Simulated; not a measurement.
# Charge state +1 of W_B in BP (F-43m), part 2 of 2

Aim: the structure, spin and electronic states of W_B in BP (F-43m) with charge +1. The model is a cell of 54 host atoms with 1 B taken out and 1 W put in.

Plane-wave PAW DFT, r2SCAN; relaxation and single points of a defect supercell at fixed charge in a uniform background.

So far: Set-up; Relaxation, r2SCAN.

## 3. Levels and charges at this geometry

Level of this step: plane-wave PAW DFT, r2SCAN; single point of a charged defect supercell on the structure relaxed with r2SCAN; PAW set soft_1.

This run also reports how far each state near the gap is spread, and the spin density at the nuclei.

File qp1_M2.point/input.yaml:

```yaml
crystal:
  checkpoint: "../qp1_M2.relax.run"
  host: checkpoint
total_charge: 1
basis:
  ecutwfc: 500
  xc_grid: 2
hamiltonian:
  xc: r2scan
  pseudopotentials: { kind: paw, paw: { folder: soft_1 } }
kpoints:
  mp_grid: { grid: [2, 2, 2], shift: [0.5, 0.5, 0.5] }
magnetization:
  spin_polarized: true
  initial_magnetization: 2
  spin_locking: { lock_magnetization: hard }
scf:
  occupations: { method: fixed }
  max_iter: 80
output:
  forces: true
  eigenvalues: true
  charged_corrections:
    epsilon: 9.31
    static_epsilon: 9.42
    defect_position: [0.666667, 0.333333, 0.666667]
  eigenstates: { localisation: true }
  populations: true
  efg: {}
checkpoint:
  read: "../qp1_M2.relax.run"
  write: "../qp1_M2.point.run"
  compress: false
  write_wavefunctions: false
  write_every: 100000
```

Command:

```bash
> dft run input.yaml --threads 4 --pin off --max-ram 7536MiB --backend cpu --events-out ev --progress --plain --runs-dir out
```

Numbers of over 12 decimals in the logs are rounded to 6 here.

The program printed:

```text
[...]
crystal.checkpoint: the structure is that of <dir>, a `relax` run, at its step 5: its result, under r2scan at a charge of 1 e; 54 atoms read, 1 with a starting moment; crystal.structure_sha256 for this input is
W: output.efg is read without spin–orbit coupling, which moves field gradients at and beside such atoms by some per cent and up to a factor of two; PAW files take it under magnetization.noncollinear and magnetization.spin_orbit
[...]
Crystal: 54 atoms, lattice volume = 630.129 Å³
Basis set: ecut = 500 eV, 16049 PW (Γ), exchange–correlation on 144×144×144 points (8 copies of the dense FFT grid, shifted against one another)
Bands: 168, of which v1, the nominal top of the filled ones, is band 113 counted from 1 (112 counted from 0)
Symmetry: 1 space group operations
[...]
k-points: 4 of 8 (time reversal used)
[...]
Stability of the state it starts from, as read at its close in the collinear treatment: not read, because the mixer in use, unlike msr1, does not test its closes by its own steps (another_mixer); its run was given moments
Starting moments: Σ|m| = 2 μB on 1 of 54 sites; this step starts from the density that it was given
[...]
SCF iter   1: F=—  HF=-34996.560258 eV  |F-HF|=—  |Δ(HF+E_count)|=         —  Δρ=1.37e-6 (↑1.37e-6 ↓1.37e-6)  dr2=3.60e-8  dr2_τ=2.61e-10  dr2_m=1.22e-11  M=2.000 μB ∫|m|=2.249 μB  β_m=1.20  ethr=5.06e-11  ⟨swp⟩=3.0  Hψ=3162  notcnv=0
[...]
SCF iter   2: F=-34996.560258 eV  HF=-34996.560258 eV  |F-HF|=9.34e-9  |Δ(HF+E_count)|=   6.96e-9  Δρ=1.04e-6 (↑1.04e-6 ↓1.04e-6)  dr2=2.10e-8  dr2_τ=1.48e-10  dr2_m=1.31e-12  M=2.000 μB ∫|m|=2.249 μB  ethr=1.59e-11  ⟨swp⟩=2.0  Hψ=2280  notcnv=0
SCF 1 converged in 2 iterations: F = -34996.560258 eV  dr2 = 2.10e-8
[...]
this state was not tested for a lower state beside it, because the mixer in use, unlike msr1, does not test its closes by its own steps (another_mixer; see scf.mixing.algorithm and scf.lower_state_search)
SCF converged after 2 iterations
Magnetization: 2.0000 μB (114.0000 up, 112.0000 down)
Absolute magnetization: 2.2542 μB (∫|ρ↑−ρ↓|, with the PAW one-centre terms)
[...]
Per-site moments (μB) at R_I (Å): [(0.000131492, 0.807660), (0.00503754, 0.796894), (0.000106996, 0.807588), [... 51 left out ...]
Free energy (F): -34996.560258 eV
[...]
Internal energy: -34996.560258 eV  (E = F + TS)
E sigma→0 (E₀):  -34996.560258 eV
Fermi energy:    9.457464 (↑ 9.457464, ↓ 9.301774) eV
[...]
--- Forces (eV/Å), atoms counted from 1 ---
  atom   1  B     -0.00094905     0.00169839     0.00151540
  atom   2  P     -0.00319176    -0.00217317     0.00255535
  [... 2 atoms left out ...]
  atom   5  B     -0.00572977     0.00800043     0.00490117
  [... 3 atoms left out ...]
  atom   9  B      0.00395060    -0.00409593     0.00004196
  [... 1 atom left out ...]
  atom  11  B     -0.00378203    -0.00338169     0.00047619
  [... 10 atoms left out ...]
  atom  22  P      0.00001437    -0.01984482    -0.00507573
  [... 1 atom left out ...]
  atom  24  P      0.01200464    -0.00054957     0.00022155
  [... 3 atoms left out ...]
  atom  28  P      0.00305332     0.01923712     0.01333252
  [... 11 atoms left out ...]
  atom  40  P      0.00277515     0.00356431     0.00342745
  [... 2 atoms left out ...]
  atom  43  B     -0.00736380    -0.00011196    -0.00029057
  [... 3 atoms left out ...]
  atom  47  W     -0.01986640    -0.00462009    -0.01521760
  [... 5 atoms left out ...]
  atom  53  B      0.00109158    -0.01654772    -0.00002687
  [... 1 atom left out ...]
  max |Σ_I F_I| component: 1.48e-3 eV/Å
--- PAW observables at the nuclei: V_zz in 10²¹ V/m², potentials from the cell's mean, atoms counted from 1 ---
  [... 8 lines on atoms farther from the defect left out ...]
  atom   5  B  V_zz =    +0.245669   η = 0.3264   by run symmetry: allowed
            electrostatic potential = -326.491754 V   contact ρ = 485.139214 e/Å³   contact ρ_s (e/Å³): all electrons +0.138805, valence +0.145648
  [... 6 lines on atoms farther from the defect left out ...]
  atom   9  B  V_zz =    +0.247128   η = 0.3436   by run symmetry: allowed
[...]
atom  11  B  V_zz =    +0.278169   η = 0.0318   by run symmetry: allowed
[...]
atom  22  P  V_zz =    -3.362684   η = 0.0123   by run symmetry: allowed
[...]
atom  24  P  V_zz =    -3.531319   η = 0.0258   by run symmetry: allowed
[...]
atom  28  P  V_zz =    -3.540338   η = 0.0389   by run symmetry: allowed
[...]
atom  40  P  V_zz =    -3.526412   η = 0.0253   by run symmetry: allowed
[...]
atom  43  B  V_zz =    +0.278771   η = 0.0377   by run symmetry: allowed
[...]
atom  47  W  V_zz =    -1.429203   η = 0.1253   by run symmetry: allowed
[...]
atom  53  B  V_zz =    +0.281073   η = 0.0115   by run symmetry: allowed
[...]
--- Charged-cell corrections in eV (Makov–Payne, q = +1.000 e, ε = 9.310 of the electrons, 9.420 with the ions) ---
[...]
E_corr1          = +0.260537  (monopole, q²α_M/2εL)
  F Makov-Payne    = n/a  (the rows are of the electrons' constant alone; dft place-levels tells what screens the charge)
[...]
--- Band table (eV; the first three rows and the last of 8) ---
[...]
[... further k-points left out ...]
--- Löwdin populations: 54 sites ---
  site symbol       q [e]    m [muB]
     0      B      3.6278     0.0004
     1      P      4.2530     0.0092
  [... 2 atoms left out ...]
     4      B      3.6479     0.0386
  [... 3 atoms left out ...]
     8      B      3.6478     0.0387
  [... 1 atom left out ...]
    10      B      3.6480     0.0343
  [... 10 atoms left out ...]
    21      P      4.4290    -0.0499
  [... 1 atom left out ...]
    23      P      4.4357    -0.0452
  [... 3 atoms left out ...]
    27      P      4.4355    -0.0452
  [... 11 atoms left out ...]
    39      P      4.4356    -0.0452
  [... 2 atoms left out ...]
    42      B      3.6480     0.0343
  [... 3 atoms left out ...]
    46      W     13.5519     1.6726
  [... 5 atoms left out ...]
    52      B      3.6479     0.0342
  [... 1 atom left out ...]
  spilling = 0.008233 (of n_electrons = 226.000000)
```

Elapsed: 58 s, on 4 threads of Arm Neoverse V1, shared host; peak memory 3.1 GiB.

From eigenstates.tsv, first k-point; energies on the run's zero. The participation number counts the atoms that a state is spread over, of 54; bands count from 0.

| spin | band | energy (eV) | occupation | participation | largest share on | share |
| --- | --- | --- | --- | --- | --- | --- |
| down | 106 | 8.124 | 1.00 | 45.9 | B5 | 0.03 |
| down | 107 | 8.509 | 1.00 | 45.5 | W47 | 0.06 |
| down | 108 | 8.511 | 1.00 | 45.4 | W47 | 0.06 |
| down | 109 | 8.656 | 1.00 | 47.7 | W47 | 0.06 |
| down | 110 | 9.301 | 1.00 | 48.7 | W47 | 0.03 |
| down | 111 | 9.302 | 1.00 | 48.7 | W47 | 0.04 |
| down | 112 | 10.402 | 0.00 | 4.2 | W47 | 0.47 |
| down | 113 | 10.403 | 0.00 | 4.2 | W47 | 0.47 |
| down | 114 | 11.431 | 0.00 | 29.5 | W47 | 0.10 |
| down | 115 | 11.704 | 0.00 | 47.6 | W47 | 0.04 |
| down | 116 | 11.705 | 0.00 | 47.7 | W47 | 0.04 |
| up | 108 | 8.411 | 1.00 | 39.8 | W47 | 0.09 |
| up | 109 | 8.609 | 1.00 | 49.1 | W47 | 0.04 |
| up | 110 | 8.944 | 1.00 | 5.0 | W47 | 0.43 |
| up | 111 | 8.945 | 1.00 | 5.0 | W47 | 0.43 |
| up | 112 | 9.278 | 1.00 | 47.6 | W47 | 0.04 |
| up | 113 | 9.279 | 1.00 | 47.6 | W47 | 0.04 |
| up | 114 | 11.300 | 0.00 | 20.2 | W47 | 0.15 |
| up | 115 | 11.647 | 0.00 | 48.5 | P44 | 0.03 |
| up | 116 | 11.647 | 0.00 | 48.6 | P54 | 0.03 |
| up | 117 | 11.788 | 0.00 | 46.0 | W47 | 0.06 |
| up | 118 | 11.901 | 0.00 | 46.0 | P30 | 0.03 |

Under r2SCAN at the first k-point of a 2×2×2 shifted mesh, the highest filled state is spin down, spread over 49 of 54 atoms, and the lowest empty one, 1.10 eV above it, is spin down, spread over 4 of 54 atoms.

Valence electrons by atom (Löwdin), nearest atoms first, with the excess over far atoms of the same element, which can also hold differences between inequivalent host sites (the log counts sites from 0):

| atom | distance from the centre (Å) | electrons | excess |
| --- | --- | --- | --- |
| W47 | 0.02 | 13.552 | - |
| P40 | 2.23 | 4.436 | 0.166 |
| P24 | 2.24 | 4.436 | 0.166 |
| P28 | 2.25 | 4.435 | 0.166 |
| P22 | 2.27 | 4.429 | 0.160 |
| B5 | 3.25 | 3.648 | 0.021 |
| B11 | 3.25 | 3.648 | 0.021 |
| B9 | 3.25 | 3.648 | 0.021 |

The largest moments in the atoms' spheres: W47 0.84, B25 0.02, B9 0.02, B51 0.02, B35 0.02, B37 0.02 μB.

Isotropic hyperfine couplings from the contact spin densities (Fermi contact term with core polarisation, no dipolar part), the largest:

| atom | isotope | distance from the centre (Å) | contact spin density (e/Å³) | A (MHz) |
| --- | --- | --- | --- | --- |
| P22 | 31P | 2.27 | -0.378 | -50.7 |
| P24 | 31P | 2.24 | -0.343 | -46.0 |
| P40 | 31P | 2.23 | -0.343 | -46.0 |
| P28 | 31P | 2.25 | -0.342 | -45.8 |
| W47 | 183W | 0.02 | 1.20 | 16.7 |
| B29 | 11B | 3.26 | 0.147 | 15.6 |
| B45 | 11B | 3.26 | 0.147 | 15.6 |
| B41 | 11B | 3.26 | 0.146 | 15.6 |
| B11 | 11B | 3.25 | 0.142 | 15.1 |
| B43 | 11B | 3.25 | 0.142 | 15.1 |

From the caveats of place-levels on the r2SCAN run of this state at a 2×2×2 shifted mesh, each cut to its opening words:

- charge +1 (2 μB): its alignment with the host at atomic sites is doubtful: the mean over the far sites moves by -0.0591 eV from their farther parts to their nearer, more than [...]
- charge +1 (2 μB): flagged: stability check not made

## 4. Results

| Quantity | Value |
| --- | --- |
| charge | +1 |
| total moment | 2.00 μB, locked in the input |
| energy gained in the first finished relaxation of this state as set up | 8.40 eV, from the randomly displaced start |
| largest displacement from the ideal sites | 0.30 Å |
| neighbours of W47 | P 2.24, P 2.25, P 2.25, P 2.25, B 3.24, B 3.24, B 3.24, B 3.25, B 3.25, B 3.25, B 3.25, B 3.26, B 3.26, B 3.27 Å |
| correction by place-levels, image charge and alignment (r2SCAN) | 0.67 eV |
| move of W47 off its site | 0.02 Å |
| highest filled state at the first k-point | spin down, spread over 49 of 54 atoms |
| lowest empty state at the first k-point | 1.10 eV above it, spin down, spread over 4 of 54 atoms |
| largest contact hyperfine coupling | -51 MHz (31P, P22) |

In words: At charge +1 the cell relaxes by 8.40 eV from its start (a figure that depends in part on that start) in its first finished relaxation; after the last one (r2SCAN) atoms stand up to 0.30 Å from the ideal sites; at the first k-point the highest filled state is spread over 49 of 54 atoms and the lowest empty one lies 1.10 eV above it. place-levels (r2SCAN) holds charge +1 at 2 μB (lowest) and 0 μB (0.46 eV over the lowest), and puts (+2/+1) at -0.01 eV (with band filling) and (+1/0) at 0.55 eV above the valence top, with a gap of 1.41 eV. The energy fell by 8.398 eV from the randomly displaced start; against the sites as typed, P22 ends farthest off, by 0.30 Å, once the mean shift is taken out. Against a neutral run at the same places, place-levels reads the difference in charge as narrow (1.02 Å where it is widest against the cell, wide from 1.36 Å); the carrier so read can be that of either run. What this leaves open: r2SCAN makes the gap too small and tends to spread out bound carriers; spin–orbit coupling, which can matter with heavy atoms, is left out.

[Logs are printed without paths, hosts, clocks, repeated set-up lines and the standing remarks that a program may print on its own settings, such as how far it seeks lower states.]

[Hosts, paths, dates, database ids (printed as entryN), source tags and the programs' standing remarks are cut or masked in the printed files.]

[A defect's name tells the site on which it was built; relaxed atoms can leave that site.]

[For some hosts the program warned that the k-mesh of the response run may be too coarse for force constants and the static dielectric constant; such warnings are not shown here.]
